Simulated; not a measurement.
# Phonons of SnSb (F-43m) against volume

Aim: how the phonons of SnSb (F-43m) shift with volume, and the thermal expansion that follows.

Program: an electronic-structure code. Level of theory: DFT PBEsol, scalar-relativistic, plane waves, PAW; PAW set soft_1. Results are calculated unless marked as measured.

**1. Set-up**

The structure is cubic, space group F-43m (No. 216). The conventional cell has a = 6.772 Å, b = 6.772 Å, c = 6.772 Å, α = 90.00°, β = 90.00°, γ = 90.00°. Nearest to Sn lie 4 Sb at 2.93 Å. Nearest to Sb lie 4 Sn at 2.93 Å. Farther neighbours are not listed.

**2. Response at finite wavevector**

The cell comes from relaxations at this level that are not shown. Stability and thermal properties need the whole zone. Linear response on a 4×4×4 q mesh gives force constants as far as a supercell of that size would.

File input.yaml:

```yaml
crystal:
  lattice:
    - [0.0, 3.3859000584, 3.3859000584]
    - [3.3859000584, 0.0, 3.3859000584]
    - [3.3859000584, 3.3859000584, 0.0]
  atoms:
    - { symbol: Sn, position: [0.0, 0.0, 0.0] }
    - { symbol: Sb, position: [0.75, 0.75, 0.75] }
kpoints:
  mp_grid: { grid: [12, 12, 12] }
hamiltonian:
  xc: pbesol
  pseudopotentials: { kind: paw, paw: { folder: soft_1 }, xc_functional: pbe }
scf:
  occupations: { method: methfessel_paxton, width: 0.2 }
output:
  eigenvalues: true
phonons:
  method: dfpt
  qmesh: [4, 4, 4]
  temperatures: { t_max: 1000, t_step: 50 }
  qpath:
    path:
      - [[0.0, 0.0, 0.0], [-0.5, -0.5, 0.0], [-0.375, -0.375, 0.25]]
      - [[-0.375, 0.0, 0.375], [0.0, 0.0, 0.0], [0.0, 0.0, 0.5], [-0.5, -0.25, 0.25], [-0.5, -0.5, 0.0]]
    npoints: 10
```

Command:

```sh
> dft run input.yaml --threads 4 --pin off --max-ram 10240MiB --backend cpu --events-out ev --progress --plain --runs-dir out
```

Numbers of over 12 decimals in the logs are rounded to 6 here.

Log:

```text
Engine: dft, aarch64-unknown-linux-gnu
Pseudopotentials: kind: paw
Pseudopotential: Sn, paw, valence charge 14, recommended cutoff 420 eV (normal), soft_1/Sn.paw
Pseudopotential: Sb, paw, valence charge 15, recommended cutoff 420 eV (normal), soft_1/Sb.paw
Functional definition: PBEsol
  exchange = pbesol_x
  correlation = pbesol_c
Crystal: 2 atoms, lattice volume = 77.634 Å³
Basis set: ecut = 420 eV, 1471 PW (Γ), exchange–correlation on 72×72×72 points (8 copies of the dense FFT grid, shifted against one another)
Bands: 19, of which v1, the nominal top of the filled ones, is band 15 counted from 1 (14 counted from 0)
Symmetry: 24 space group operations
k-points: 72 of 1728 (time reversal used)
Non-local potential: Sn, projectors of the file, l = 0: 2, l = 1: 2, l = 2: 2, l = 3: 1
Non-local potential: Sb, projectors of the file, l = 0: 2, l = 1: 2, l = 2: 2, l = 3: 1
PAW form: soft (Blöchl's): semilocal exchange-correlation on the pseudo side does not see the compensation charge
PAW frozen core: Sn, regenerated for the run's functional, and the local potential with it (the file was generated under x = pbe(κ = 0.804, μ = 0.219515), c = pbe(β = 0.066725))
PAW frozen core: Sb, regenerated for the run's functional, and the local potential with it (the file was generated under x = pbe(κ = 0.804, μ = 0.219515), c = pbe(β = 0.066725))
PAW one-centre angular grid: Sn, 590 points (default); XC on 64 Gauss nodes
PAW one-centre angular grid: Sb, 590 points (default); XC on 64 Gauss nodes
Initial density: superposition of atomic densities (chi_scale 0.1, normalization cell, long waves kept (reshape's long-wave potential 0.00 eV rms))
Initial wavefunctions: pseudopotential atomic-orbital guess
Functional: x = pbesol(κ = 0.804, μ = 0.123457), c = pbesol(β = 0.046)
SCF iter   1: F=—  HF=-12357.554854 eV  |F-HF|=—  |Δ(HF+E_count)|=         —  Δρ=1.54e-2  dr2=2.14e-1  ethr=3.10e-3  ⟨swp⟩=5.8  Hψ=7085  notcnv=0
preconditioner: auto → LDOS  [metal: Δε(μ)=0.006 eV  Ē_g=8.294 eV  σ=0.200 eV  W_gap=0.03  n_scr=14 (ndim 8)  ℏωp=12.6 eV  f_vac=0.056  D(μ)=2.19/eV (n_scr^D=14)  β→1.0]
SCF iter   2: F=—  HF=-12357.506741 eV  |F-HF|=—  |Δ(HF+E_count)|=   4.81e-2  S|Δr|=    0.00e0  Δρ=4.08e-3  dr2=1.66e-2  ethr=7.39e-4  ⟨swp⟩=2.3  Hψ=3035  notcnv=0  defer=1
SCF iter   3: F=—  HF=-12357.505880 eV  |F-HF|=—  |Δ(HF+E_count)|=   8.61e-4  S|Δr|=    0.00e0  Δρ=2.12e-3  dr2=2.85e-3  ethr=5.73e-5  ⟨swp⟩=2.0  Hψ=2427  notcnv=0  defer=1
SCF iter   4: F=—  HF=-12357.504804 eV  |F-HF|=—  |Δ(HF+E_count)|=   1.08e-3  S|Δr|=    0.00e0  Δρ=5.54e-4  dr2=5.16e-4  ethr=9.82e-6  ⟨swp⟩=2.0  Hψ=2426  notcnv=0  defer=1
SCF iter   5: F=—  HF=-12357.504794 eV  |F-HF|=—  |Δ(HF+E_count)|=   1.02e-5  S|Δr|=    0.00e0  Δρ=1.55e-4  dr2=3.15e-5  ethr=1.78e-6  ⟨swp⟩=2.7  Hψ=2456  notcnv=0  defer=1
SCF iter   6: F=—  HF=-12357.504800 eV  |F-HF|=—  |Δ(HF+E_count)|=   6.28e-6  S|Δr|=    0.00e0  Δρ=5.56e-5  dr2=2.71e-6  ethr=1.09e-7  ⟨swp⟩=2.0  Hψ=2429  notcnv=0  defer=1
SCF iter   7: F=—  HF=-12357.504799 eV  |F-HF|=—  |Δ(HF+E_count)|=   1.37e-6  S|Δr|=    0.00e0  Δρ=7.30e-6  dr2=4.61e-8  ethr=9.34e-9  ⟨swp⟩=2.0  Hψ=2099  notcnv=0  defer=1
SCF iter   8: F=—  HF=-12357.504799 eV  |F-HF|=—  |Δ(HF+E_count)|=   3.69e-8  S|Δr|=    0.00e0  Δρ=9.88e-7  dr2=1.16e-9  ethr=1.59e-10  ⟨swp⟩=2.6  Hψ=2197  notcnv=0  defer=1
SCF iter   9: F=—  HF=-12357.504799 eV  |F-HF|=—  |Δ(HF+E_count)|=  8.06e-10  S|Δr|=    0.00e0  Δρ=2.18e-7  dr2=8.44e-11  ethr=3.99e-12  ⟨swp⟩=2.0  Hψ=2089  notcnv=0  defer=1
SCF iter  10: F=-12357.504799 eV  HF=-12357.504799 eV  |F-HF|=5.46e-12  |Δ(HF+E_count)|=  7.46e-11  S|Δr|=    0.00e0  Δρ=5.05e-8  dr2=5.23e-12  ethr=1.00e-12  ⟨swp⟩=6.6  Hψ=6054  notcnv=0
SCF 1 converged in 10 iterations: F = -12357.504799 eV  dr2 = 5.23e-12
  greatest PAW one-centre occupation: 0.996 electrons in one spin orbital (limit 2), on the Sb atom at site 1 (counted from 0), in its partial waves of l = 2
phonons: the bands overlap, so this run is a metal and interpolates without the dipole-dipole term. If the crystal is really an insulator or semiconductor, its LO-TO splitting is missing
NSCF: frozen V_eff on 72 k-points
WARN: eigensolver did not converge in 5 slots of this pass, the one above among them; of largest residual over every band (k=15): 1 band(s) unlocked (lowest unlocked band 18, counted from 0; max residual 1.86e-5 eV among the unlocked bands, 1.86e-5 eV over every band); of lowest unlocked band (k=15): band 18
NSCF: frozen V_eff on 163 k-points
DFPT response loops at q = (0, 0, 0) (fractional): preconditioner auto → Kerker (q_TF=auto, 2.315 Å⁻¹) (partly filled bands, converged f_vac=0.116); β = 1.00, the filter's whole step (`scf.mixing.beta` (0.50) is not read by the response loops under this deck's `scf.mixing.preconditioner`; to damp them name `kerker` or `kerker_dos`, under which they read `scf.mixing.beta`, and type it under 1.00, their step now; both keys bind the ground state too); Broyden in place of MSR1
NSCF: frozen V_eff on 1872 k-points
DFPT response loops at q = (0, 0, 0.25) (fractional): mixed as the last ones told, above
NSCF: frozen V_eff on 952 k-points
DFPT response loops at q = (0, 0, -0.5) (fractional): mixed as the last ones told, above
NSCF: frozen V_eff on 1020 k-points
DFPT response loops at q = (0, 0.25, 0.25) (fractional): mixed as the last ones told, above
NSCF: frozen V_eff on 3456 k-points
DFPT response loops at q = (0, 0.25, -0.5) (fractional): mixed as the last ones told, above
NSCF: frozen V_eff on 1872 k-points
DFPT response loops at q = (0, 0.25, -0.25) (fractional): mixed as the last ones told, above
NSCF: frozen V_eff on 560 k-points
DFPT response loops at q = (0, -0.5, -0.5) (fractional): mixed as the last ones told, above
NSCF: frozen V_eff on 1020 k-points
DFPT response loops at q = (0.25, -0.5, -0.25) (fractional): mixed as the last ones told, above
SCF converged after 10 iterations
Stability not checked: this state was not tested for a lower state beside it, because cold or Methfessel-Paxton smearing, or corrected tetrahedra, fill the levels in a way that the test cannot read (fill_not_monotonic; see scf.lower_state_search)
Free energy (F): -12357.504799 eV
Harris-Foulkes:  -12357.504799 eV  (|F-HF|=5.46e-12)
Internal energy: -12357.501835 eV  (E = F + TS)
E sigma→0 (E₀):  -12357.504058 eV
Entropy (-TS):   -0.002964 eV (-1.482 meV/atom)
Fermi energy:    6.936993 eV
--- Per-component energies (eV) ---
  E_band       = -355.370082
  E_kinetic    = 330.332045
  E_local      = -3288.996789  (includes V_loc(G=0)·N_el)
  E_nonlocal   = 538.688354
  E_hartree    = 1457.734212
  E_xc         = -221.898290
  E_vxc        = -169.784788  (∫ρ·V_xc dr)
  E_paw        = -8763.646505  (= ΣΔE_a)
  E_vpaw       = -681.077778  (= ΣTr[D̂ρ^β])
  E_aug_tail   = 0.000431  (compensation charges beyond the density's cutoff)
  E_ewald      = -2410.331988
  E_core_change = 0.616695  (= ΣΔE_core)
  E_smearing   = -0.002964  (= −TS)
  E_closure    = -0.000000  (closes the sum)
  Σ components = -12357.504799   (vs F -12357.504799, Δ=0.00e0)
--- Band table (eV; the first three rows and the last of 72) ---
  k-point 0: bands = [... 11 lower, 3.4377, 5.5527, 5.5527, 5.5527, 8.0179, 8.0179, 8.0179, 10.9056]
  k-point 1: bands = [... 11 lower, 3.0531, 5.4635, 5.4635, 5.6862, 8.1447, 8.1447, 8.1490, 11.2136]
  k-point 2: bands = [... 11 lower, 2.2473, 5.2561, 5.2561, 5.7525, 8.4394, 8.4394, 8.6604, 11.8981]
  k-point 71: bands = [... 11 lower, -0.9224, 3.2214, 3.2889, 8.3237, 8.8681, 9.5912, 10.1167, 13.5929]
--- Phonons (Γ-DFPT): 2 representative perturbations + reference (Σ response iterations 6) ---
  ASR residual: 4.476e-5 → 0.000e0 eV/Å²; symmetrization residual: 2.640e-5 eV/Å²
  ASR residual per site (eV/Å²): 4.48e-5 4.42e-5
  Γ frequencies (cm⁻¹): 0.00 0.00 0.00 136.69 136.69 136.69
--- Phonons (arbitrary-q DFPT): 8 irreducible q on the 4×4×4 mesh ---
  q = [0.0000, 0.0000, 0.0000] (star 1, of the zone-centre solve; hermiticity 1.28e-5, symmetrization 2.78e-12): -0.00 0.00 0.00 136.69 136.69 136.69
  q = [0.0000, 0.0000, 0.2500] (star 8, 2 solved perturbations on 936 of 1728 k-point pairs; hermiticity 1.09e-5, symmetrization 6.65e-12): -13.63 -13.63 16.09 131.73 141.03 141.03
  q = [0.0000, 0.0000, -0.5000] (star 4, 2 solved perturbations on 476 of 1728 k-point pairs; hermiticity 1.46e-5, symmetrization 1.22e-11): -14.81 -14.81 73.85 92.90 140.17 140.17
  q = [0.0000, 0.2500, 0.2500] (star 6, 4 solved perturbations in 1608 linear systems a pass and spin channel, the states on 510 of 1728 k-point pairs; hermiticity 8.75e-6, symmetrization 1.37e-12): -25.51 -25.51 39.18 113.65 143.67 143.67
  q = [0.0000, 0.2500, -0.5000] (star 24, 4 solved perturbations in 5328 linear systems a pass and spin channel, the states on 1728 of 1728 k-point pairs; hermiticity 7.59e-6, symmetrization 6.37e-12): -24.77 -21.42 63.05 104.82 124.98 134.12
  q = [0.0000, 0.2500, -0.2500] (star 12, 4 solved perturbations in 2892 linear systems a pass and spin channel, the states on 936 of 1728 k-point pairs; hermiticity 9.50e-6, symmetrization 9.36e-12): -35.60 -19.11 49.13 116.05 122.34 138.63
  q = [0.0000, -0.5000, -0.5000] (star 3, 4 solved perturbations in 886 linear systems a pass and spin channel, the states on 280 of 1728 k-point pairs; hermiticity 1.71e-6, symmetrization 1.14e-12): 22.63 22.63 68.52 107.16 128.39 128.39
  q = [0.2500, -0.5000, -0.2500] (star 6, 4 solved perturbations in 1544 linear systems a pass and spin channel, the states on 510 of 1728 k-point pairs; hermiticity 6.03e-6, symmetrization 4.19e-12): -32.71 -16.65 68.46 112.33 117.35 121.05
  sum rule: each row above includes the acoustic sum rule's correction from the zone centre's row sums; it moved no ω² by more than (0.32 cm⁻¹)²
  mesh force constants: q→R imaginary residual 6.54e-18; ASR residual 4.476e-5 → 0.000e0 eV/Å²; symmetrization residual 3.553e-15 eV/Å²
  interpolated dispersion: 62 rows × 6 modes
  density of states and harmonic sums: on the 16×16×16 q-mesh, interpolated from the force constants of a 4×4×4 supercell (no non-analytic term)
  largest difference from the sums on the solved wave vectors: F 8.18e-2 eV, S 1.01e-4 and C_V 1.94e-5 eV/K
  zero-point energy: 0.026897 eV/cell   skipped modes (ω ≤ 0): 247, of them read as no rigid motion or as one in doubt: 244 (1.696e0 modes/cell left out, lowest -37.94 cm⁻¹)   left out of the sums: 2.83e-1 of the cell's modes: C_V's classical limit lies that fraction below 3 k_B per atom; for a crystal, a wire or a layer, F and S can be off by more, and a phonons.interpolated_qmesh denser along its periods is the remedy for the sampling
```

Run time: 11 min. Hardware: 4 threads of Arm Neoverse V1, shared host; peak memory 5.4 GiB.

This step gave:

| Quantity | Value |
| --- | --- |
| volume per atom | 38.82 Å³ |
| gap on the k-mesh | 0 eV |
| sum-rule residual before enforcement | 4.48e-5 eV/Å² |
| lowest frequency on the path | -38.04 cm⁻¹ |
| point group | -43m |
| highest frequency on the path or at a solved wavevector | 144.9 cm⁻¹ |
| highest optical mode at the zone centre (no LO-TO term) | 136.7 cm⁻¹ |
| lowest optical zone-centre mode | 136.7 cm⁻¹ |
| lowest mode on the q mesh (acoustic modes at Γ apart) | -35.6 cm⁻¹ |

Frequencies (cm⁻¹) solved at each irreducible wavevector; negative means imaginary. Frequencies by wavevector, by row:

```tsv
q in reciprocal lattice units	star	mode 1	mode 2	mode 3	mode 4	mode 5	mode 6
0 0 0	1	0	0	0	136.7	136.7	136.7
0 0 0.25	8	-13.6	-13.6	16.1	131.7	141	141
0 0 -0.5	4	-14.8	-14.8	73.8	92.9	140.2	140.2
0 0.25 0.25	6	-25.5	-25.5	39.2	113.7	143.7	143.7
0 0.25 -0.5	24	-24.8	-21.4	63	104.8	125	134.1
0 0.25 -0.25	12	-35.6	-19.1	49.1	116	122.3	138.6
0 -0.5 -0.5	3	22.6	22.6	68.5	107.2	128.4	128.4
0.25 -0.5 -0.25	6	-32.7	-16.6	68.5	112.3	117.3	121
```

Symmetry leaves 8 wavevectors to solve. The lowest mode among them, the acoustic zeros apart, lies at q = (0, 0.25, -0.25) and is imaginary, 35.6i cm⁻¹, so the energy falls along it.

**3. Relaxing at another volume, volume ratio 0.97**

The volume is scaled by 0.97 and held; symmetry leaves nothing to relax, so this is a single point. The modes can then be followed against volume.

input.yaml, the sections that differ from step 2:

```yaml
crystal:
  lattice:
    - [0.0, 3.3516967093, 3.3516967093]
    - [3.3516967093, 0.0, 3.3516967093]
    - [3.3516967093, 3.3516967093, 0.0]
  atoms:
    - { symbol: Sn, position: [0.0, 0.0, 0.0] }
    - { symbol: Sb, position: [0.75, 0.75, 0.75] }
output:
  forces: true
  stress: true
  eigenvalues: true
# kpoints, hamiltonian, scf: as in step 2
# phonons: removed
```

Log:

```text
[...]
Crystal: 2 atoms, lattice volume = 75.305 Å³
Basis set: ecut = 420 eV, 1459 PW (Γ), exchange–correlation on 64×64×64 points (8 copies of the dense FFT grid, shifted against one another)
Bands: 19, of which v1, the nominal top of the filled ones, is band 15 counted from 1 (14 counted from 0)
Symmetry: 24 space group operations
[...]
k-points: 72 of 1728 (time reversal used)
[...]
P = ⅓ Tr σ = 1.0630 GPa (10.630 kbar)
--- Band table (eV; the first three rows and the last of 72) ---
  k-point 0: bands = [... 11 lower, 3.9549, 5.8769, 5.8769, 5.8769, 8.3653, 8.3654, 8.3654, 11.2712]
  k-point 1: bands = [... 11 lower, 3.5196, 5.7833, 5.7833, 6.0448, 8.4973, 8.4973, 8.5065, 11.5891]
  k-point 2: bands = [... 11 lower, 2.6461, 5.5668, 5.5668, 6.1306, 8.8022, 8.8022, 9.0527, 12.2894]
  k-point 71: bands = [... 11 lower, -0.6694, 3.4477, 3.5164, 8.7607, 9.2895, 9.9447, 10.4732, 14.1014]
[key lines of the parts left out:]
SCF converged after 7 iterations
Free energy (F): -12357.497291 eV
Fermi energy:    7.306594 eV
```

Run time: 3.3 s. Hardware: 4 threads; peak memory 0.44 GiB; 12 s of CPU time.

Numbers from this step:

| Property | Result |
| --- | --- |
| pressure | 1.063 GPa |
| volume per atom | 37.65 Å³ |

The run ends at a pressure of 1.06 GPa.

**4. Phonons at the other volume, volume ratio 0.97**

The phonons are repeated at this volume on the same k and q meshes.

Edit input.yaml of step 3 so:

```diff
@@ -16,4 +16,11 @@
 output:
-  forces: true
-  stress: true
   eigenvalues: true
+phonons:
+  method: dfpt
+  qmesh: [4, 4, 4]
+  temperatures: { t_max: 1000, t_step: 50 }
+  qpath:
+    path:
+      - [[0.0, 0.0, 0.0], [-0.5, -0.5, 0.0], [-0.375, -0.375, 0.25]]
+      - [[-0.375, 0.0, 0.375], [0.0, 0.0, 0.0], [0.0, 0.0, 0.5], [-0.5, -0.25, 0.25], [-0.5, -0.5, 0.0]]
+    npoints: 10
```

Log:

```text
[...]
Crystal: 2 atoms, lattice volume = 75.305 Å³
Basis set: ecut = 420 eV, 1459 PW (Γ), exchange–correlation on 64×64×64 points (8 copies of the dense FFT grid, shifted against one another)
Bands: 19, of which v1, the nominal top of the filled ones, is band 15 counted from 1 (14 counted from 0)
Symmetry: 24 space group operations
k-points: 72 of 1728 (time reversal used)
[...]
SCF iter   1: F=—  HF=-12357.548615 eV  |F-HF|=—  |Δ(HF+E_count)|=         —  Δρ=1.59e-2  dr2=2.17e-1  ethr=3.10e-3  ⟨swp⟩=5.9  Hψ=7132  notcnv=0
[...]
SCF iter  10: F=-12357.497291 eV  HF=-12357.497291 eV  |F-HF|=3.64e-12  |Δ(HF+E_count)|=  4.18e-11  S|Δr|=    0.00e0  Δρ=4.43e-8  dr2=3.17e-12  ethr=1.00e-12  ⟨swp⟩=6.2  Hψ=6003  notcnv=0
SCF 1 converged in 10 iterations: F = -12357.497291 eV  dr2 = 3.17e-12
[...]
NSCF: frozen V_eff on 72 k-points
[...]
SCF converged after 10 iterations
[...]
Free energy (F): -12357.497291 eV
[...]
Internal energy: -12357.496576 eV  (E = F + TS)
E sigma→0 (E₀):  -12357.497112 eV
Entropy (-TS):   -0.000715 eV (-0.357 meV/atom)
Fermi energy:    7.306630 eV
[...]
--- Band table (eV; the first three rows and the last of 72) ---
  k-point 0: bands = [... 11 lower, 3.9550, 5.8769, 5.8769, 5.8769, 8.3654, 8.3654, 8.3654, 11.2713]
  k-point 1: bands = [... 11 lower, 3.5197, 5.7834, 5.7834, 6.0449, 8.4973, 8.4973, 8.5066, 11.5893]
  k-point 2: bands = [... 11 lower, 2.6462, 5.5669, 5.5669, 6.1306, 8.8023, 8.8023, 9.0527, 12.2895]
  k-point 71: bands = [... 11 lower, -0.6693, 3.4477, 3.5164, 8.7607, 9.2896, 9.9447, 10.4733, 14.1014]
[...]
ASR residual: 4.697e-5 → 0.000e0 eV/Å²; symmetrization residual: 1.871e-5 eV/Å²
  ASR residual per site (eV/Å²): 4.70e-5 4.69e-5
  Γ frequencies (cm⁻¹): 0.00 0.00 0.00 143.35 143.35 143.35
--- Phonons (arbitrary-q DFPT): 8 irreducible q on the 4×4×4 mesh ---
[...]
interpolated dispersion: 62 rows × 6 modes
[...]
```

Run time: 9.3 min. Hardware: 4 threads; peak memory 5.2 GiB; 37 min of CPU time.

This step gave:

```
sum-rule residual before enforcement                    : 4.70e-5 eV/Å²
lowest frequency on the path                            : -43.05 cm⁻¹
highest frequency on the path or at a solved wavevector : 151.3 cm⁻¹
highest optical mode at the zone centre (no LO-TO term) : 143.3 cm⁻¹
lowest optical zone-centre mode                         : 143.3 cm⁻¹
lowest mode on the q mesh (acoustic modes at Γ apart)   : -39.85 cm⁻¹
```

Frequencies (cm⁻¹) solved at each irreducible wavevector; negative means imaginary. Frequencies by wavevector, by row:

```tsv
q in reciprocal lattice units	star	mode 1	mode 2	mode 3	mode 4	mode 5	mode 6
0 0 0	1	0	0	0	143.3	143.3	143.3
0 0 0.25	8	-17.9	-17.9	17.3	137.3	147.4	147.4
0 0 -0.5	4	-20.7	-20.7	79.8	98	147.1	147.1
0 0.25 0.25	6	-29.6	-29.6	40.3	117.6	150.1	150.1
0 0.25 -0.5	24	-31.1	-28.8	67.7	109.1	131.2	141.2
0 0.25 -0.25	12	-38.3	-25.8	51.1	121	128.5	145.6
0 -0.5 -0.5	3	9	9	74.7	108.2	136	136
0.25 -0.5 -0.25	6	-39.9	-29.7	73.7	115.5	123.9	128.7
```

The highest optical mode at the zone centre (no LO-TO term) is 143.3 cm⁻¹, +6.7 cm⁻¹ against the base run.

**5. Relaxing at another volume, volume ratio 1.03**

The volume is scaled by 1.03 and held; symmetry leaves nothing to relax, so this is a single point. The modes can then be followed against volume.

input.yaml, the sections that differ from step 4:

```yaml
crystal:
  lattice:
    - [0.0, 3.4194260017, 3.4194260017]
    - [3.4194260017, 0.0, 3.4194260017]
    - [3.4194260017, 3.4194260017, 0.0]
  atoms:
    - { symbol: Sn, position: [0.0, 0.0, 0.0] }
    - { symbol: Sb, position: [0.75, 0.75, 0.75] }
output:
  forces: true
  stress: true
  eigenvalues: true
# kpoints, hamiltonian, scf: as in step 4
# phonons: removed
```

Log:

```text
[...]
Crystal: 2 atoms, lattice volume = 79.963 Å³
Basis set: ecut = 420 eV, 1471 PW (Γ), exchange–correlation on 72×72×72 points (8 copies of the dense FFT grid, shifted against one another)
Bands: 19, of which v1, the nominal top of the filled ones, is band 15 counted from 1 (14 counted from 0)
Symmetry: 24 space group operations
[...]
k-points: 72 of 1728 (time reversal used)
[...]
P = ⅓ Tr σ = -0.9054 GPa (-9.054 kbar)
--- Band table (eV; the first three rows and the last of 72) ---
  k-point 0: bands = [... 11 lower, 2.9512, 5.2487, 5.2487, 5.2487, 7.6901, 7.6901, 7.6901, 10.5613]
  k-point 1: bands = [... 11 lower, 2.6093, 5.1634, 5.1634, 5.3543, 7.8120, 7.8120, 7.8123, 10.8598]
  k-point 2: bands = [... 11 lower, 1.8658, 4.9645, 4.9645, 5.4020, 8.0970, 8.0970, 8.2923, 11.5289]
  k-point 71: bands = [... 11 lower, -1.1621, 3.0090, 3.0751, 7.9115, 8.4702, 9.2571, 9.7793, 13.1148]
[key lines of the parts left out:]
SCF converged after 7 iterations
Free energy (F): -12357.498047 eV
Fermi energy:    6.585859 eV
```

Wall time 3.6 s (4 threads); peak memory 0.45 GiB.

Numbers from this step:

```yaml
pressure: -0.9054 GPa
volume_per_atom: 39.98 Å³
```

The run ends at a pressure of -0.91 GPa.

(Continued in part 2 of 2.)

[Logs are printed without paths, hosts, clocks, repeated set-up lines and the standing remarks that a program may print on its own settings, such as how far it seeks lower states.]

[Hosts, paths, dates, database ids (printed as entryN), source tags and the programs' standing remarks are cut or masked in the printed files.]
